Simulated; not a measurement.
# Levels of theory for the phonons of InP (P6_3mc), part 2 of 3

Which level is worth its cost for the vibrations of InP (P6_3mc)?

DFT LDA, scalar-relativistic, plane waves, PAW; PAW set soft_1 (the session's first sound run).

So far: The structure; Bringing the structure to rest.

In doubt: the program warns that the response may not be converged on this k-mesh (steps 4, 6), which bears on the force constants and all frequencies.

### 3. Relaxing to small forces for the phonons

Phonons need a cell at rest on their own settings, so the relaxation is repeated with tight tolerances on forces and stress, using the mesh and the filling of the phonon run that follows.

input.yaml

```yaml
crystal:
  lattice:
    - [4.1109774335, 0.0, 0.0]
    - [-2.0554887167, 3.5602108918, 0.0]
    - [0.0, 0.0, 6.7539741587]
  atoms:
    - { symbol: In, position: [0.6666666667, 0.3333333333, 0.50032305] }
    - { symbol: In, position: [0.3333333333, 0.6666666667, 0.00032305] }
    - { symbol: P, position: [0.6666666667, 0.3333333333, 0.87467795] }
    - { symbol: P, position: [0.3333333333, 0.6666666667, 0.37467795] }
kpoints:
  mp_grid: { grid: [9, 9, 6] }
hamiltonian:
  xc: lda
  pseudopotentials: { kind: paw, paw: { folder: soft_1 }, xc_functional: pbe }
scf:
  occupations: { method: fixed }
output:
  forces: true
  stress: true
  eigenvalues: true
relax:
  adjacent_minimum: "off"
  f_tol: 0.001
  max_steps: 60
  cell: { stress_tol: 0.01 }
```

Run with:

```console
> dft run input.yaml --threads 4 --pin off --max-ram 16384MiB --backend cpu --events-out ev --progress --plain --runs-dir out
```

Numbers of over 12 decimals in the logs are rounded to 6 here.

Output:

```text
[...]
Crystal: 4 atoms, lattice volume = 98.851 Å³
Basis set: ecut = 420 eV, 1919 PW (Γ)
Bands: 22, of which v1, the nominal top of the filled ones, is band 18 counted from 1 (17 counted from 0)
Symmetry: 12 space group operations
[...]
k-points: 48 of 486 (time reversal used)
[...]
cell:  # Å, volume = 98.8508 Å³
    - [4.110977, -2.8867082435251053e-11, 0.0]
    - [-2.055489, 3.560211, 0.0]
    - [0.0, 0.0, 6.7539741587]
  atoms:
    - { symbol: In, position: [0.666667, 0.333333, 0.50032305] }
    - { symbol: In, position: [0.333333, 0.666667, 0.00032305] }
    - { symbol: P, position: [0.666667, 0.333333, 0.87467795] }
    - { symbol: P, position: [0.333333, 0.666667, 0.37467795] }
[key lines of the parts left out:]
SCF converged after 7 iterations
Free energy (F): -12367.186277 eV
Fermi energy:    7.056787 eV
P = ⅓ Tr σ = -0.0042 GPa (-0.042 kbar)
```

Run time: 6.8 s. Hardware: 4 threads of Arm Neoverse V2, shared host; peak memory 0.39 GiB.

Little changed from the start: no atom moved by 0.005 Å and no cell edge by 0.1 %.

This step gave:

```yaml
pressure: -0.004232 GPa
```

The largest force component left is 0.062 meV/Å and the pressure is -0.004 GPa, within the tolerances set. The cell now holds 24.71 Å³/atom.

### 4. Phonons at this level, cutoff 420 eV, k-mesh 9×9×6

Phonons at the base level, against which the other rungs are read.

input.yaml, as its differences from that of step 3:

```diff
@@ -18,9 +18,7 @@
 output:
-  forces: true
-  stress: true
   eigenvalues: true
-relax:
-  adjacent_minimum: "off"
-  f_tol: 0.001
-  max_steps: 60
-  cell: { stress_tol: 0.01 }
+phonons:
+  method: dfpt
+  dielectric: true
+  rigid_motions: translations
+  raman: true
```

Output:

```text
[...]
Crystal: 4 atoms, lattice volume = 98.851 Å³
Basis set: ecut = 420 eV, 1919 PW (Γ), exchange–correlation on 60×60×96 points (8 copies of the dense FFT grid, shifted against one another)
Bands: 22, of which v1, the nominal top of the filled ones, is band 18 counted from 1 (17 counted from 0)
Symmetry: 12 space group operations
k-points: 140 of 486 (irreducible under 2 space group operations, time reversal used)
[...]
SCF iter   1: F=—  HF=-12367.713564 eV  |F-HF|=—  |Δ(HF+E_count)|=         —  Δρ=3.33e-2  dr2=1.62e0  ethr=3.10e-3  ⟨swp⟩=5.8  Hψ=14046  notcnv=0  defer=262
[...]
SCF iter   9: F=-12367.186279 eV  HF=-12367.186279 eV  |F-HF|=9.09e-12  |Δ(HF+E_count)|=  6.69e-10  Δρ=1.43e-7  dr2=2.02e-11  ethr=1.00e-12  ⟨swp⟩=13.5  Hψ=24617  notcnv=0
SCF 1 converged in 9 iterations: F = -12367.186279 eV  dr2 = 2.02e-11
[...]
NSCF: frozen V_eff on 4 k-points
DFPT response loops at Γ: preconditioner auto → Resta (q_TF=auto, 2.306 Å⁻¹)  ε∞=9.7 (no band partly filled); β = 1.00, the filter's whole step (`scf.mixing.beta` (0.50) is not read by the response loops at its default; to damp them type it under 1.00, their step now; it binds the ground state too); Broyden in place of MSR1
── the response to a field inside a basis, on 16×16×10 k-points: an SCF that follows is theirs, and a resumed run solves both again ──
Bands: 19, of which v1, the nominal top of the filled ones, is band 18 counted from 1 (17 counted from 0)
k-points: 360
[...]
Eigensolver: Dense (360 Hₖ)
SCF iter   1: F=—  HF=-12367.177302 eV  |F-HF|=—  |Δ(HF+E_count)|=         —  Δρ=8.00e-5  dr2=2.27e-6  ethr=1.00e-1
[...]
SCF iter   5: F=-12367.177302 eV  HF=-12367.177302 eV  |F-HF|=3.09e-11  |Δ(HF+E_count)|=  3.71e-10  Δρ=1.97e-7  dr2=5.18e-11  ethr=3.00e-12
SCF 1 converged in 5 iterations: F = -12367.177302 eV  dr2 = 5.18e-11
[...]
WARN: field response: the Raman tensors and χ⁽²⁾ stand inside a basis, whose 16×16×10 points do not settle the susceptibility there: take them as unconverged, whatever they are read to err by, and compare with a denser kpoints.mp_grid
WARN: field response: inside a basis, on 16×16×10 points, no mesh in reach settles it: take ε∞, Z* and everything formed from them with what they may err, as stated (eps_inf_uncertainty, zstar_uncertainty_e), and compare with field_mesh: kpoints on a denser kpoints.mp_grid
WARN: field response: ε∞ stands inside a basis, on 16×16×10 points; the force constants stand on the 9×9×6 k-mesh, whose period is 8.32 times the interband length at k = (0.0000, 0.0000, 0.0000), direct gap 0.640 eV, under 14: take them and everything formed from them as unconverged, and compare with a denser kpoints.mp_grid
SCF converged after 9 iterations
Free energy (F): -12367.186279 eV
[...]
Internal energy: -12367.186279 eV  (E = F + TS)
E sigma→0 (E₀):  -12367.186279 eV
Fermi energy:    7.056786 eV
[...]
--- Band table (eV; the first three rows and the last of 140) ---
  k-point 0: bands = [... 14 lower, 5.9749, 6.9340, 7.0568, 7.0568, 7.6965, 8.1543, 10.8745, 10.8745]
  k-point 1: bands = [... 14 lower, 6.0349, 6.0349, 6.9670, 6.9670, 8.2269, 8.4604, 10.9492, 10.9492]
  k-point 2: bands = [... 14 lower, 6.2057, 6.2057, 6.7385, 6.7385, 8.4377, 8.9294, 11.1644, 11.1644]
  k-point 139: bands = [... 14 lower, 4.4335, 4.4335, 5.2400, 5.2400, 9.6966, 9.6966, 11.3877, 11.3877]
--- Phonons (Γ-DFPT): 4 representative perturbations + reference, on 140 of 486 k-points (Σ response iterations 12) ---
  k mesh reduced under 2 symmetry operations, with k and −k counted as one. Each operation leaves every solved perturbation unchanged. A smaller set is not considered because the run solves the response to a homogeneous field
  ASR residual: 2.843e-5 → 0.000e0 eV/Å²; symmetrization residual: 9.874e-6 eV/Å²
  ASR residual per site (eV/Å²): 2.84e-5 2.84e-5 2.38e-5 2.38e-5
  Γ frequencies (cm⁻¹): 0.00 0.00 0.00 50.63 50.63 163.73 301.64 305.67 305.67 306.60 306.60 334.27
  ε∞ (high-frequency dielectric tensor):
       10.923670     0.000000     0.000000
        0.000000    10.923670     0.000000
       -0.000000     0.000000    11.223618
  ε⁰ (static dielectric tensor: ions relaxed, cell fixed):
       13.236930     0.000000     0.000000
        0.000000    13.236930     0.000000
        0.000000     0.000000    14.078834
  ε⁰ − ε∞ (ionic part):
        2.313261     0.000000     0.000000
        0.000000     2.313261     0.000000
        0.000000     0.000000     2.855216
  softest optical mode at Γ: 50.63 cm⁻¹; the repairs (sum rule, projections) moved no ω² at Γ by more than (1.12 cm⁻¹)²
  Born effective charges Z* (e; rows j = field, columns β = displacement):
    site 0:
         2.30822    0.00000   -0.00000
         0.00000    2.30822   -0.00000
         0.00000    0.00000    2.52298
    site 1:
         2.30822    0.00000    0.00000
         0.00000    2.30822   -0.00000
         0.00000   -0.00000    2.52298
    site 2:
        -2.30822   -0.00000   -0.00000
        -0.00000   -2.30822    0.00000
        -0.00000   -0.00000   -2.52298
    site 3:
        -2.30822   -0.00000    0.00000
        -0.00000   -2.30822   -0.00000
         0.00000    0.00000   -2.52298
  Z* charge neutrality: 3.439e-2 e pre-enforcement
  solved inside a basis spanned on kpoints, on 16×16×10 k-points transformed towards the longest dipole, which do not settle them: ε∞ is read to err by 1.7e-1, Z* by 1.3e-1 e (field_mesh: kpoints solves on kpoints); Z* is corrected for what the basis lacks
  Raman tensors (in the event stream and the table raman_tensors.tsv): an entry may err by 3.5e0 Å², one of the second-order susceptibility by 5.0e1 pm/V (basis, points and sum rule); their sum over the sites missed zero by 4.456e-4 Å² ahead of its enforcement
  optical modes at Γ without the LO–TO term, one row a degenerate level:
      ω (cm⁻¹)  modes    IR ((D/Å)²/amu)  static Raman (Å⁴/amu)  depolarisation
         50.63      2             0.0000                 2.8448           0.750
        163.73      1             0.0000                 0.0000               —
        301.64      1            12.0406               329.6011           0.736
        305.67      2             0.0000               532.1930           0.750
        306.60      2            20.1561               113.2689           0.750
        334.27      1             0.0000                 0.0000               —
  optical modes at Γ + LO–TO along q̂ = [1.0000, 0.0000, 0.0000]:
      ω (cm⁻¹)  modes    IR ((D/Å)²/amu)  static Raman (Å⁴/amu)  depolarisation
         50.63      2             0.0000                 2.8448           0.750
        163.73      1             0.0000                 0.0000               —
        301.64      1            12.0406               329.6011           0.736
        305.67      2             0.0000               532.1930           0.750
        306.60      1            10.0781                56.6344           0.750
        334.27      1             0.0000                 0.0000               —
        337.50      1            10.0781               155.4290           0.750
  optical modes at Γ + LO–TO along q̂ = [0.0000, 1.0000, 0.0000]:
      ω (cm⁻¹)  modes    IR ((D/Å)²/amu)  static Raman (Å⁴/amu)  depolarisation
         50.63      2             0.0000                 2.8448           0.750
        163.73      1             0.0000                 0.0000               —
        301.64      1            12.0406               329.6011           0.736
        305.67      2             0.0000               532.1930           0.750
        306.60      1            10.0781                56.6344           0.750
        334.27      1             0.0000                 0.0000               —
        337.50      1            10.0781               155.4290           0.750
  optical modes at Γ + LO–TO along q̂ = [0.0000, 0.0000, 1.0000]:
      ω (cm⁻¹)  modes    IR ((D/Å)²/amu)  static Raman (Å⁴/amu)  depolarisation
         50.63      2             0.0000                 2.8448           0.750
        163.73      1             0.0000                 0.0000               —
        305.67      2             0.0000               532.1930           0.750
        306.60      2            20.1561               113.2689           0.750
        334.27      1             0.0000                 0.0000               —
        337.84      1            12.0406              1131.5043           0.699
```

The job ended after 19 min (4 threads; peak memory 3.9 GiB).

The column dr2 measures how far the density is from self-consistency, as an energy; F and HF (Harris–Foulkes) agree once it is small.

Numbers from this step:

```
sum-rule residual before enforcement                    : 2.84e-5 eV/Å²
miss of the charge sum rule                             : 0.03439 e
estimated error of the dielectric tensor                : 0.1702
estimated error of the Born charges                     : 0.1256 e
point group                                             : 6mm
highest optical mode at the zone centre (no LO-TO term) : 334.3 cm⁻¹
lowest optical zone-centre mode                         : 50.63 cm⁻¹
mean high-frequency dielectric constant                 : 11.02
largest Born charge (third of the trace)                : 2.380 e
mean static dielectric constant                         : 13.52
top of the zone-centre spectrum with the field          : 337.8 cm⁻¹
```

Without the LO-TO term. Patterns of degenerate modes are one choice out of their space. Modes at Γ, with each element's share of the kinetic energy:

```tsv
mode	frequency (cm⁻¹)	symmetry	In %	P %
1	0.0	acoustic	79	21
2	0.0	acoustic	79	21
3	0.0	acoustic	79	21
4	50.6	E2	82	18
5	50.6	E2	82	18
6	163.7	B1	98	2
7	301.6	A1	21	79
8	305.7	E2	18	82
9	305.7	E2	18	82
10	306.6	E1	21	79
11	306.6	E1	21	79
12	334.3	B1	2	98
```

Displacements in mode 4 (50.6 cm⁻¹), the largest set to 1:
```
In1  0.24  1.00  0.00
In2 -0.24 -1.00  0.00
P3  -0.21 -0.90  0.00
P4   0.21  0.90  0.00
```

Displacements in mode 8 (305.7 cm⁻¹), the largest set to 1:
```
In1  0.00 -0.24  0.00
In2  0.00  0.24  0.00
P3   0.00 -1.00  0.00
P4   0.00  1.00  0.00
```

Optical modes at the zone centre, without and with the macroscopic field of the longitudinal modes; each column is sorted by frequency, so a row need not hold one and the same mode. Modes with and without the field, by row:

```tsv
rank among optical modes	no field (cm⁻¹)	q along (1, 0, 0) (cm⁻¹)	q along (0, 0, 1) (cm⁻¹)
1	50.6	50.6	50.6
2	50.6	50.6	50.6
3	163.7	163.7	163.7
4	301.6	301.6	305.7
5	305.7	305.7	305.7
6	305.7	305.7	306.6
7	306.6	306.6	306.6
8	306.6	334.3	334.3
9	334.3	337.5	337.8
```

High-frequency dielectric tensor, which the program warns is not settled by the k meshes in reach. Tensor:

```tsv
	x	y	z
x	10.92	0	0
y	0	10.92	0
z	0	0	11.22
```

Born charge (rows field, columns displacement) (e), principal values of the symmetric part by kind of site:

```tsv
atom	atoms with these values	low	middle	high	mean
In1	2	2.31	2.31	2.52	2.38
P3	2	-2.52	-2.31	-2.31	-2.38
```

In full for In1:

```
2.31 0.00 0.00
0.00 2.31 0.00
0.00 0.00 2.52
```

Transverse modes. Infrared lines, with heights relative to the strongest:

```tsv
position (cm⁻¹)	relative intensity
51	0.0
164	0.0
302	60
306	0.0
307	100
334	0.0
```

Activity x (w_L - w)^4 (n + 1)/w, 532 nm, 300 K; the log calls the Raman tensors unconverged in the k mesh, so the heights are rough; the tensors are static ones, while 532 nm light lies above the computed direct gap, where resonance would change the heights; modes without the macroscopic field alone. Lines of the Raman spectrum (strongest = 100):

```tsv
position (cm⁻¹)	relative intensity
51	12
164	0.0
302	63
306	100
307	21
334	0.0
```

Acoustic zeros apart, the lowest mode solved is real, 50.6 cm⁻¹.

The log warns of the k mesh: “the force constants stand on the 9×9×6 k-mesh, whose period is 8.32 times the interband length at k = (0.0000, 0.0000, 0.0000), direct gap 0.640 eV, under 14: take them and everything formed from them as unconverged”.

### 5. Relaxation at the next level, cutoff 500 eV, k-mesh 9×9×6

The meta-GGA r2SCAN uses the kinetic energy density and often gives cells nearer experiment than a GGA. The cell is relaxed at this level first, starting from the base cell; the level goes from LDA, PAW; PAW set soft_1 to r2SCAN, PAW; PAW set soft_1, with a cutoff of 500 eV.

This step: DFT r2SCAN, scalar-relativistic, plane waves, PAW; PAW set soft_1.

input.yaml, the sections that differ from step 4:

```yaml
hamiltonian:
  xc: r2scan
  pseudopotentials: { kind: paw, paw: { folder: soft_1 } }
output:
  forces: true
  stress: true
  eigenvalues: true
relax:
  adjacent_minimum: "off"
  f_tol: 0.001
  max_steps: 60
  cell: { stress_tol: 0.01 }
# crystal, kpoints, scf: as in step 4
# phonons: removed
```

Output:

```text
[...]
Crystal: 4 atoms, lattice volume = 98.851 Å³
Basis set: ecut = 500 eV, 2539 PW (Γ), exchange–correlation on 120×120×200 points (64 copies of the dense FFT grid, shifted against one another)
Bands: 22, of which v1, the nominal top of the filled ones, is band 18 counted from 1 (17 counted from 0)
Symmetry: 12 space group operations
[...]
--- Relaxed structure (4 steps of the walk, 4 accepted, 1 SCFs on fresh bases) ---
[...]
cell:  # Å, volume = 103.0763 Å³
    - [4.169543, -2.9278328579693736e-11, 0]
    - [-2.084771, 3.610930, 0]
    - [0.0, 0, 6.846226]
  atoms:
    - { symbol: In, position: [0.666667, 0.333333, 0.500246] }
    - { symbol: In, position: [0.333333, 0.666667, 0.000245529] }
    - { symbol: P, position: [0.666667, 0.333333, 0.874755] }
    - { symbol: P, position: [0.333333, 0.666667, 0.374755] }
[key lines of the parts left out:]
SCF converged after 7 iterations
Free energy (F): -12743.583830 eV
Fermi energy:    6.600360 eV
P = ⅓ Tr σ = 0.0002 GPa (0.002 kbar)
```

The job ended after 39 s (4 threads; peak memory 0.59 GiB; 2.5 min of CPU time).

Step by step:

```tsv
step	energy less that of the first step (eV)	largest force component (eV/Å)	pressure (GPa)	volume (Å³)
1	0.0000	0.0087	3.13	98.85
2	-0.0374	0.0049	-0.64	104.07
3	-0.0395	0.0015	-0.05	103.15
4	-0.0395	0.0001	0.00	103.08
5*	-0.0397	0.0001	0.00	103.08
```

Relaxation steps marked * repeat the geometry before them on a plane-wave basis chosen anew for their cell, so energy and pressure can jump there.

Forces are held to the 12 operations that the run works with; a distortion that breaks them can't arise in this run.

```tsv
conventional cell, symmetrised	before	after	change
a (Å)	4.111	4.170	+1.4 %
b (Å)	4.111	4.170	+1.4 %
c (Å)	6.754	6.846	+1.4 %
volume (Å³/atom)	24.71	25.77	+4.3 %
```

The relaxed structure:

```xyz
4
Lattice="4.1695 0.0000 0.0000 -2.0848 3.6109 0.0000 0.0000 0.0000 6.8462" Properties=species:S:1:pos:R:3 pbc="T T T"
In    2.0848    1.2036    3.4248
In    0.0000    2.4073    0.0017
P     2.0848    1.2036    5.9888
P     0.0000    2.4073    2.5657
```

This step gave:

```yaml
pressure: 2.18e-4 GPa
gap_on_the_k_mesh: 1.092 eV
volume_per_atom: 25.77 Å³
direct_gap_on_mesh: 1.092 eV
```

The volume is 25.77 Å³/atom, +4.3 % against the base level.

### 6. Phonons at this level, cutoff 500 eV, k-mesh 9×9×6

Phonons at this level's own cell.

input.yaml, the sections that differ from step 5:

```yaml
crystal:
  lattice:
    - [4.1695429581, 0.0, 0.0]
    - [-2.084771479, 3.6109301239, 0.0]
    - [0.0, 0.0, 6.8462260309]
  atoms:
    - { symbol: In, position: [0.6666666667, 0.3333333333, 0.5002455289] }
    - { symbol: In, position: [0.3333333333, 0.6666666667, 0.0002455289] }
    - { symbol: P, position: [0.6666666667, 0.3333333333, 0.8747554711] }
    - { symbol: P, position: [0.3333333333, 0.6666666667, 0.3747554711] }
output:
  eigenvalues: true
phonons:
  method: dfpt
  dielectric: true
  rigid_motions: translations
# kpoints, hamiltonian, scf: as in step 5
# relax: removed
```

Output:

```text
[...]
Crystal: 4 atoms, lattice volume = 103.076 Å³
Basis set: ecut = 500 eV, 2623 PW (Γ), exchange–correlation on 160×160×250 points (125 copies of the dense FFT grid, shifted against one another)
Bands: 22, of which v1, the nominal top of the filled ones, is band 18 counted from 1 (17 counted from 0)
Symmetry: 12 space group operations
k-points: 140 of 486 (irreducible under 2 space group operations, time reversal used)
[...]
optical modes at Γ + LO–TO along q̂ = [1.0000, 0.0000, 0.0000]:
      ω (cm⁻¹)  modes    IR ((D/Å)²/amu)
[...]
optical modes at Γ + LO–TO along q̂ = [0.0000, 1.0000, 0.0000]:
      ω (cm⁻¹)  modes    IR ((D/Å)²/amu)
[...]
optical modes at Γ + LO–TO along q̂ = [0.0000, 0.0000, 1.0000]:
      ω (cm⁻¹)  modes    IR ((D/Å)²/amu)
[...]
298.06      2             0.0000
        298.44      2            22.8134
        331.99      1             0.0000
        338.74      1            13.2284
[key lines of the parts left out:]
SCF converged after 9 iterations
Free energy (F): -12743.583830 eV
Fermi energy:    6.600358 eV
```

The job ended after 8.9 min (4 threads; peak memory 4.3 GiB; 35 min of CPU time).

Without the LO-TO term. Patterns of degenerate modes are one choice out of their space. Modes at Γ, with each element's share of the kinetic energy:

```tsv
mode	frequency (cm⁻¹)	symmetry	In %	P %
1	0.0	acoustic	79	21
2	0.0	acoustic	79	21
3	0.0	acoustic	79	21
4	53.9	E2	83	17
5	53.9	E2	83	17
6	163.8	B1	99	1
7	293.3	A1	21	79
8	298.1	E2	17	83
9	298.1	E2	17	83
10	298.4	E1	21	79
11	298.4	E1	21	79
12	332.0	B1	1	99
```

The highest optical mode at the zone centre (no LO-TO term) is 332.0 cm⁻¹, -2.3 cm⁻¹ against the base run, at a volume +4.3 % from the base. Acoustic zeros apart, the lowest mode solved is real, 53.9 cm⁻¹.

The log warns of the k mesh: “the force constants stand on the 9×9×6 k-mesh, whose period is 9.41 times the interband length at k = (0.0000, 0.0000, 0.0000), direct gap 1.092 eV, under 14: take them and everything formed from them as unconverged”.

[end of part 2 of 3]

[Logs are printed without paths, hosts, clocks, repeated set-up lines and the standing remarks that a program may print on its own settings, such as how far it seeks lower states.]

[Hosts, paths, dates, database ids (printed as entryN), source tags and the programs' standing remarks are cut or masked in the printed files.]
